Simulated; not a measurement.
# CrI2: parallel and opposed starts

Does CrI2 prefer parallel or opposed moments?

Program: an electronic-structure code. Level of theory: PBEsol with U = 3.5 eV on Cr d; plane-wave spin-polarised DFT, collinear, default PAW files, self-consistent single point. Results are calculated unless marked as measured.

**1. Set-up**

It takes space group C2/m (No. 12, monoclinic). Conventional cell: a = 7.871 Å, b = 3.947 Å, c = 8.096 Å, α = 90.00°, β = 115.40°, γ = 90.00°. Nearest to Cr lie 6 I at 2.74 to 3.37 Å. Nearest to I lie 3 Cr at 2.74 to 3.37 Å. Farther neighbours and most contacts between anions are not listed.

**2. Run 1 (ferro +)**

The first start has every moment pointing the same way.

input.yaml reads:

```yaml
crystal:
  lattice:
    - [3.935452, -1.973483, 0.0]
    - [3.935452, 1.973483, 0.0]
    - [-3.472495, 0.0, 7.313896]
  atoms:
    - { symbol: Cr, position: [0.0, 0.0, 0.0], spin: 3.0 }
    - { symbol: I, position: [0.276363, 0.276363, 0.776738] }
    - { symbol: I, position: [0.723637, 0.723637, 0.223262] }
magnetization:
  spin_polarized: true
kpoints:
  mp_grid: { grid: [10, 10, 4] }
hamiltonian:
  xc: pbesol
  hubbard: { sites: [{ species: Cr, l: d, u_eff: 3.5 }] }
scf:
  occupations: { method: fermi_dirac, width: 0.02 }
checkpoint:
  write: ground.run
  compress: false
  write_wavefunctions: false
  write_every: 100000
output:
  write_density: true
  write_potential: true
  elf: true
  volumetric_format: npy
```

Started as:

```
$ dft run input.yaml --threads 2 --pin off --max-ram 5120MiB --backend cpu --events-out ev --progress --plain --runs-dir out
```

Numbers of over 12 decimals in the logs are rounded to 6 here.

The program printed:

```text
Cr: projections on atomic orbitals take those of the free atom [Ne] 3s2 3p6 3d5 4s1, of charge +0.00 (hamiltonian.pseudopotentials.projection_atoms); the dataset's partial waves leave at most 7.0e-7 of an orbital's norm unspanned inside its sphere
I: projections on atomic orbitals take those of the free atom [Kr] 4d10 5s2 5p5, of charge +0.00 (hamiltonian.pseudopotentials.projection_atoms); the dataset's partial waves leave at most 9.4e-6 of an orbital's norm unspanned inside its sphere
Engine: dft, aarch64-unknown-linux-gnu
Pseudopotentials: kind: paw
Pseudopotential: Cr, paw, valence charge 14, recommended cutoff 420 eV (normal), Cr.paw
Pseudopotential: I, paw, valence charge 17, recommended cutoff 420 eV (normal), I.paw
Functional definition: PBEsol
  exchange = pbesol_x
  correlation = pbesol_c
Crystal: 3 atoms, lattice volume = 113.607 Å³
Basis set: ecut = 420 eV, 2221 PW (Γ)
Bands: 31, of which v1, the nominal top of the filled ones, is band 24 counted from 1 (23 counted from 0)
Symmetry: 4 space group operations
Space group: C2/m (ITA 12), of the structure as read, at distance tolerance 4.8e-5 Å
Magnetic group: BNS 12.58 (UNI 65), of the structure as read, at distance tolerance 4.8e-5 Å
k-points: 117 of 400
Non-local potential: Cr, projectors of the file, l = 0: 3, l = 1: 2, l = 2: 3, l = 3: 1
Non-local potential: I, projectors of the file, l = 0: 2, l = 1: 2, l = 2: 2, l = 3: 2
PAW form: soft (Blöchl's): semilocal exchange-correlation on the pseudo side does not see the compensation charge
PAW frozen core: Cr, regenerated for the run's functional, and the local potential with it (the file was generated under x = pbe(κ = 0.804, μ = 0.219515), c = pbe(β = 0.066725))
PAW frozen core: I, regenerated for the run's functional, and the local potential with it (the file was generated under x = pbe(κ = 0.804, μ = 0.219515), c = pbe(β = 0.066725))
PAW one-centre angular grid: Cr, 590 points (default); XC on 64 Gauss nodes
PAW one-centre angular grid: I, 590 points (default); XC on 64 Gauss nodes
Initial density: superposition of atomic densities (chi_scale 0.1, normalization cell, long waves kept (reshape's long-wave potential 0.13 eV rms))
Starting moments: Σ|m| = 3 μB on 1 of 3 sites
Initial wavefunctions: pseudopotential atomic-orbital guess
Functional: x = pbesol(κ = 0.804, μ = 0.123457), c = pbesol(β = 0.046)
SCF iter   1: F=—  HF=-18212.789615 eV  |F-HF|=—  |Δ(HF+E_count)|=         —  Δρ=4.36e-2 (↑4.36e-2 ↓2.15e-2)  dr2=4.18e0  dr2_m=8.55e-1  M=4.000 μB ∫|m|=4.572 μB  β_m=1.00  ethr=3.10e-3  ⟨swp⟩=7.9  Hψ=33719  notcnv=0
preconditioner: auto → Resta (q_TF=auto, 2.363 Å⁻¹)  ε∞=4.4  [insulator: Δε(μ)=0.113 eV  Ē_g=8.499 eV  σ=0.020 eV  W_gap=0.81  n_scr=28 (ndim 8)  ℏωp=15.6 eV  f_vac=0.179  D(μ)=0.06/eV (n_scr^D=0)  ε∞_Penn≈4.4]
spin=Collinear: Resta preconditioning applied to the charge; magnetization (m = ρ↑ − ρ↓) channel mixes plain (no charge-response kernel on spin).
SCF iter   2: F=—  HF=-18212.657830 eV  |F-HF|=—  |Δ(HF+E_count)|=   1.32e-1  Δρ=1.38e-2 (↑1.38e-2 ↓7.98e-3)  dr2=6.92e-1  dr2_m=2.86e-2  M=4.000 μB ∫|m|=4.629 μB  β_m=1.00  ethr=3.10e-3  ⟨swp⟩=3.1  Hψ=13100  notcnv=0  defer=311
SCF iter   3: F=—  HF=-18212.919172 eV  |F-HF|=—  |Δ(HF+E_count)|=   2.61e-1  Δρ=7.27e-3 (↑7.27e-3 ↓5.45e-3)  dr2=1.83e-1  dr2_m=2.03e-3  M=4.000 μB ∫|m|=4.646 μB  β_m=1.00  ethr=1.44e-3  ⟨swp⟩=2.3  Hψ=9019  notcnv=0  defer=311
SCF iter   4: F=—  HF=-18213.048453 eV  |F-HF|=—  |Δ(HF+E_count)|=   1.29e-1  Δρ=2.59e-3 (↑2.59e-3 ↓1.75e-3)  dr2=1.16e-2  dr2_m=1.45e-3  M=4.000 μB ∫|m|=4.651 μB  β_m=1.00  ethr=3.81e-4  ⟨swp⟩=3.1  Hψ=12956  notcnv=0  defer=312
SCF iter   5: F=—  HF=-18213.128666 eV  |F-HF|=—  |Δ(HF+E_count)|=   8.02e-2  Δρ=2.07e-3 (↑2.07e-3 ↓6.18e-4)  dr2=9.56e-3  dr2_m=7.05e-4  M=4.000 μB ∫|m|=4.625 μB  β_m=0.30  ethr=2.42e-5  ⟨swp⟩=2.6  Hψ=14981  notcnv=0  defer=335
SCF iter   6: F=—  HF=-18213.176356 eV  |F-HF|=—  |Δ(HF+E_count)|=   4.77e-2  Δρ=7.85e-4 (↑7.85e-4 ↓4.74e-4)  dr2=1.85e-3  dr2_m=1.64e-4  M=4.000 μB ∫|m|=4.619 μB  β_m=0.30  ethr=1.99e-5  ⟨swp⟩=2.2  Hψ=9375  notcnv=0  defer=335
SCF iter   7: F=—  HF=-18213.203106 eV  |F-HF|=—  |Δ(HF+E_count)|=   2.68e-2  Δρ=1.63e-3 (↑1.63e-3 ↓7.62e-4)  dr2=7.56e-3  dr2_m=3.88e-4  M=4.000 μB ∫|m|=4.626 μB  β_m=1.00  ethr=3.86e-6  ⟨swp⟩=3.1  Hψ=15715  notcnv=0  defer=335
SCF iter   8: F=—  HF=-18213.214019 eV  |F-HF|=—  |Δ(HF+E_count)|=   1.09e-2  Δρ=6.55e-4 (↑6.55e-4 ↓3.61e-4)  dr2=2.17e-4  dr2_m=2.53e-4  M=4.000 μB ∫|m|=4.598 μB  β_m=0.30  ethr=3.86e-6  ⟨swp⟩=2.4  Hψ=12830  notcnv=0  defer=344
SCF iter   9: F=—  HF=-18213.221998 eV  |F-HF|=—  |Δ(HF+E_count)|=   7.98e-3  Δρ=8.78e-4 (↑8.78e-4 ↓2.24e-4)  dr2=7.30e-4  dr2_m=3.07e-4  M=4.000 μB ∫|m|=4.587 μB  β_m=0.30  ethr=4.53e-7  ⟨swp⟩=2.1  Hψ=10030  notcnv=0  defer=344
SCF iter  10: F=—  HF=-18213.226319 eV  |F-HF|=—  |Δ(HF+E_count)|=   4.32e-3  Δρ=6.29e-4 (↑6.29e-4 ↓2.32e-4)  dr2=2.80e-4  dr2_m=1.91e-4  M=4.000 μB ∫|m|=4.580 μB  β_m=0.30  ethr=4.53e-7  ⟨swp⟩=2.1  Hψ=12118  notcnv=0  defer=345
[...]
spin-set hold released at iteration 15 (site moments' squared step at or under half its running peak, from the soft ceiling on): the magnetisation degrees of freedom join the quasi-Newton model from the next iteration; the mixer history was flushed
SCF iter  16: F=—  HF=-18213.231794 eV  |F-HF|=—  |Δ(HF+E_count)|=   1.52e-4  Δρ=2.03e-4 (↑2.03e-4 ↓1.79e-4)  dr2=2.08e-6  dr2_m=3.74e-5  M=4.000 μB ∫|m|=4.555 μB  β_m=0.65  ethr=2.12e-7  ⟨swp⟩=1.5  Hψ=7706  notcnv=0  defer=345
SCF iter  17: F=—  HF=-18213.232031 eV  |F-HF|=—  |Δ(HF+E_count)|=   2.37e-4  Δρ=2.27e-4 (↑2.27e-4 ↓9.64e-5)  dr2=3.04e-5  dr2_m=2.69e-5  M=4.000 μB ∫|m|=4.549 μB  β_m=0.82  ethr=4.33e-9  ⟨swp⟩=2.9  Hψ=13526  notcnv=0  defer=345
SCF iter  18: F=—  HF=-18213.232163 eV  |F-HF|=—  |Δ(HF+E_count)|=   1.32e-4  Δρ=1.22e-4 (↑1.22e-4 ↓1.98e-5)  dr2=1.71e-5  dr2_m=4.26e-6  M=4.000 μB ∫|m|=4.539 μB  β_m=0.81  ethr=4.33e-9  ⟨swp⟩=3.3  Hψ=14654  notcnv=0  defer=345
SCF iter  19: F=—  HF=-18213.232161 eV  |F-HF|=—  |Δ(HF+E_count)|=   1.53e-6  Δρ=1.39e-5 (↑6.83e-6 ↓1.39e-5)  dr2=2.18e-7  dr2_m=7.05e-8  M=4.000 μB ∫|m|=4.539 μB  β_m=0.90  ethr=4.33e-9  ⟨swp⟩=2.5  Hψ=12895  notcnv=0  defer=345
iter 20 met the thresholds in force, and the SCF goes on: an eigenvalue changes by 0.17 meV, over its tolerance of 0.07 meV (output.eigenvalues, Limitations)
SCF iter  20: F=-18213.232162 eV  HF=-18213.232162 eV  |F-HF|=6.85e-9  |Δ(HF+E_count)|=   2.88e-7  Δρ=3.23e-6 (↑3.23e-6 ↓1.91e-6)  dr2=1.08e-8  dr2_m=4.42e-9  M=4.000 μB ∫|m|=4.539 μB  β_m=0.87  ethr=2.08e-10  ⟨swp⟩=10.2  Hψ=27439  notcnv=0
iter 21 met the thresholds in force, and the SCF goes on: an eigenvalue changes by 0.16 meV, over its tolerance of 0.07 meV (output.eigenvalues, Limitations)
SCF iter  21: F=-18213.232162 eV  HF=-18213.232162 eV  |F-HF|=1.76e-9  |Δ(HF+E_count)|=   1.35e-9  Δρ=1.36e-6 (↑1.36e-6 ↓3.34e-7)  dr2=4.18e-9  dr2_m=4.13e-10  M=4.000 μB ∫|m|=4.538 μB  β_m=1.00  ethr=2.26e-11  ⟨swp⟩=1.0  Hψ=20491  notcnv=0
Mixer restart at iter 21: flushing history
SCF iter  22: F=-18213.232162 eV  HF=-18213.232162 eV  |F-HF|=5.14e-8  |Δ(HF+E_count)|=   1.12e-8  Δρ=4.07e-6 (↑4.07e-6 ↓1.27e-6)  dr2=5.45e-8  dr2_m=2.36e-9  M=4.000 μB ∫|m|=4.538 μB  ethr=8.71e-12  ⟨swp⟩=1.0  Hψ=21918  notcnv=0
SCF 1 converged in 22 iterations: F = -18213.232162 eV  dr2 = 5.45e-8
  greatest PAW one-centre occupation: 1.000 electrons in one spin orbital (limit 2), on the Cr atom at site 0 (counted from 0), in its partial waves of l = 0
SCF converged after 22 iterations
an eigenvalue changed by more than its tolerance at an iteration that met the thresholds in force, so the SCF went on 2 times, its first undamped step at iteration 21: the last check found none over its tolerance
Magnetization: 4.0000 μB (26.0000 up, 22.0000 down)
Absolute magnetization: 4.5396 μB (∫|ρ↑−ρ↓|, with the PAW one-centre terms)
Spin contamination: 0.1162 ħ² per cell (⟨S²⟩ above its minimum at these occupations)
Per-site moments (μB) at R_I (Å): [(3.772154, 1.132023), (-0.085504, 1.132023), (-0.085504, 1.132023)]
Free energy (F): -18213.232162 eV
Harris-Foulkes:  -18213.232162 eV  (|F-HF|=5.14e-8)
Internal energy: -18213.232162 eV  (E = F + TS)
E sigma→0 (E₀):  -18213.232162 eV
Fermi energy:    5.544120 eV
--- Per-component energies (eV) ---
  E_band       = -1120.254865
  E_kinetic    = 718.584108
  E_local      = -7093.347198  (includes V_loc(G=0)·N_el)
  E_nonlocal   = -89.606470
  E_hartree    = 3430.491458
  E_xc         = -389.097763
  E_vxc        = -429.253634  (∫ρ·V_xc dr)
  E_hubbard    = 0.969793  (on-site DFT+U / exact-exchange correction)
  E_vhub       = -6.356326  (the Hubbard potential's part of the band-sum identity)
  E_paw        = -10646.335158  (= ΣΔE_a)
  E_vpaw       = -1081.247135  (= ΣTr[D̂ρ^β])
  E_aug_tail   = 0.000350  (compensation charges beyond the density's cutoff)
  E_ewald      = -4145.875565
  E_core_change = 0.984284  (= ΣΔE_core)
  E_smearing   = -0.000000  (= −TS)
  E_closure    = -0.000000  (closes the sum)
  Σ components = -18213.232162   (vs F -18213.232162, Δ=0.00e0)
--- Band table (eV; the first three rows and the last of 234) ---
  k-point 0 ↑: bands = [... 20 lower, 2.7912, 3.1269, 4.0462, 4.1681, 4.2596, 4.9825, 6.7137, 8.3836, ... 3 higher]
  k-point 1 ↑: bands = [... 20 lower, 2.7943, 3.1312, 3.6813, 4.1533, 4.2054, 5.0300, 6.7267, 8.8875, ... 3 higher]
  k-point 2 ↑: bands = [... 20 lower, 2.7975, 3.2100, 3.2284, 4.1385, 4.1681, 5.0664, 6.7395, 9.0409, ... 3 higher]
  k-point 116 ↓: bands = [... 20 lower, 3.4880, 3.6530, 8.3395, 9.0507, 9.8003, 9.8874, 10.1287, 10.8257, ... 3 higher]
Occupation matrices written to <dir>
```

Run time: 46 s. Hardware: 2 threads of Arm Neoverse V2, shared host; peak memory 0.91 GiB.

Reading the cycles: dr2 is the Hartree energy of the density residual (eV), the measure of convergence; HF is the Harris–Foulkes estimate of the energy, which meets the free energy F at convergence.

Site moment by atom:

```tsv
atom	site moment (μB)
Cr1	3.77
I2	-0.09
I3	-0.09
```

The run ends ferromagnetic, with moments up to 3.77 μB.

Spin density in the ac plane of the conventional cell at fractional y = 0.000, with atoms of Cr and I within 0.2 Å of it.

Values in e/Å³, 12 rows by 16 columns, each cell a mean:
```
2.1 0.4 0.1 0.0 0.0 0.0 0.0 0.0 0.0 0.0 0.0 0.0 0.0 0.1 0.6 2.4
0.1 0.0 0.0 0.0 0.0 0.0 0.0 0.0 0.0 0.0 0.0 0.0 0.0 0.1 0.2 0.3
0.0 0.0 0.0 0.0 0.0 0.0 0.0 0.0 0.0 0.0 0.0 0.0 0.0 0.0 0.0 0.0
0.0 0.0 0.0 0.0 0.0 0.0 0.0 0.0 0.0 0.0 0.0 0.0 0.0 0.0 0.0 0.0
0.0 0.0 0.0 0.0 0.0 0.0 0.0 0.0 0.0 0.0 0.0 0.0 0.0 0.0 0.0 0.0
0.0 0.0 0.0 0.0 0.0 0.0 0.0 0.0 0.0 0.0 0.0 0.0 0.0 0.0 0.0 0.0
0.0 0.0 0.0 0.0 0.0 0.0 0.0 0.0 0.0 0.0 0.0 0.0 0.0 0.0 0.0 0.0
0.0 0.0 0.0 0.0 0.0 0.0 0.0 0.0 0.0 0.0 0.0 0.0 0.0 0.0 0.0 0.0
0.0 0.0 0.0 0.0 0.0 0.0 0.0 0.0 0.0 0.0 0.0 0.0 0.0 0.0 0.0 0.0
0.0 0.0 0.0 0.0 0.0 0.0 0.0 0.0 0.0 0.0 0.0 0.0 0.0 0.0 0.0 0.0
0.5 0.4 0.1 0.0 0.0 0.0 0.0 0.0 0.0 0.0 0.0 0.0 0.0 0.0 0.0 0.2
3.7 1.2 0.2 0.0 0.0 0.0 0.0 0.0 0.0 0.0 0.0 0.0 0.0 0.0 0.3 2.2
```
Columns run along a (7.9 Å), rows up along c (8.1 Å), edges of the conventional cell, whose origin can differ from the input's. Atoms in or near the plane, at fractional coordinates: Cr at (0.00, 0.00), I at (0.28, 0.78), I at (0.72, 0.22).

Valence density in the ac plane of the conventional cell at fractional y = 0.000, with atoms of Cr and I within 0.2 Å of it. It is the smooth field of the valence electrons, not physical close to the nuclei.

Ten steps, logarithmic in the rise over the least value, from '_' (0 e/Å³) to '@' (19 e/Å³), each cell a mean:
```
@@**::..____..........______________..--##@@
++--..__..::::::::::..______________..--++**
::..__..::--==++==::..______________....::--
____..::--**%%%%++--..______________........
____..--++@@@@%%++::..______________________
__..::--**@@%%**--..________________________
__..::--++**++--::..________________________
____..::----::::..__________________________
____....::....______________________________
____________________________________________
____________________________________________
____________________________________________
________________________________........____
____________________________....::::::....__
__________________________..::--====--::..__
________________________..::--**%%##==::..__
________________________..--**@@@@%%==::..__
______________________..::--##@@@@**--::..__
........______________..::--**##**--::..____
====--..______________..::--------::..__..::
%%##++..______________....::::::....__..--**
@@%%==..______________..........______::**@@
```
Columns run along a (7.9 Å), rows up along c (8.1 Å), edges of the conventional cell, whose origin can differ from the input's. Atoms in or near the plane, at fractional coordinates: Cr at (0.00, 0.00), I at (0.28, 0.78), I at (0.72, 0.22).

ELF in the ac plane of the conventional cell at fractional y = 0.000, with atoms of Cr and I within 0.2 Å of it. It is the smooth field of the valence electrons, not physical close to the nuclei.

Values, 12 rows by 16 columns, each cell a mean:
```
0.69 0.33 0.18 0.38 0.58 0.61 0.57 0.40 0.17 0.10 0.10 0.07 0.09 0.15 0.47 0.78
0.19 0.22 0.57 0.68 0.51 0.46 0.58 0.61 0.29 0.04 0.02 0.05 0.11 0.14 0.19 0.26
0.16 0.59 0.71 0.43 0.31 0.34 0.62 0.64 0.21 0.02 0.03 0.06 0.10 0.12 0.11 0.09
0.34 0.75 0.69 0.52 0.48 0.67 0.74 0.42 0.05 0.01 0.03 0.04 0.06 0.05 0.04 0.04
0.33 0.70 0.77 0.77 0.78 0.73 0.44 0.08 0.01 0.01 0.02 0.02 0.02 0.01 0.01 0.04
0.07 0.29 0.48 0.48 0.34 0.15 0.03 0.00 0.00 0.00 0.01 0.02 0.05 0.08 0.05 0.02
0.03 0.02 0.03 0.02 0.01 0.01 0.01 0.00 0.00 0.04 0.21 0.45 0.61 0.65 0.52 0.21
0.10 0.01 0.02 0.02 0.03 0.02 0.01 0.01 0.07 0.43 0.74 0.77 0.73 0.74 0.77 0.54
0.07 0.05 0.07 0.07 0.06 0.04 0.02 0.03 0.34 0.72 0.65 0.43 0.38 0.62 0.76 0.48
0.11 0.12 0.13 0.12 0.08 0.04 0.02 0.12 0.56 0.65 0.41 0.29 0.41 0.68 0.63 0.21
0.37 0.32 0.16 0.12 0.07 0.03 0.03 0.16 0.51 0.61 0.55 0.56 0.67 0.57 0.23 0.22
0.87 0.63 0.20 0.11 0.11 0.18 0.17 0.14 0.25 0.45 0.54 0.51 0.33 0.16 0.30 0.70
```
Columns run along a (7.9 Å), rows up along c (8.1 Å), edges of the conventional cell, whose origin can differ from the input's. Atoms in or near the plane, at fractional coordinates: Cr at (0.00, 0.00), I at (0.28, 0.78), I at (0.72, 0.22).

(Part 1 of 2 ends here.)

[Logs and program files are shortened in this print: banners, set-up blocks, solver, clock and traceback lines can be left out without a mark of their own.]

[Logs are printed without paths, hosts, clocks, repeated set-up lines and the standing remarks that a program may print on its own settings, such as how far it seeks lower states.]

[Hosts, paths, dates, database ids (printed as entryN), source tags and the programs' standing remarks are cut or masked in the printed files.]

[Where a cell is said to come from a database of computed structures, the database is the Materials Project.]
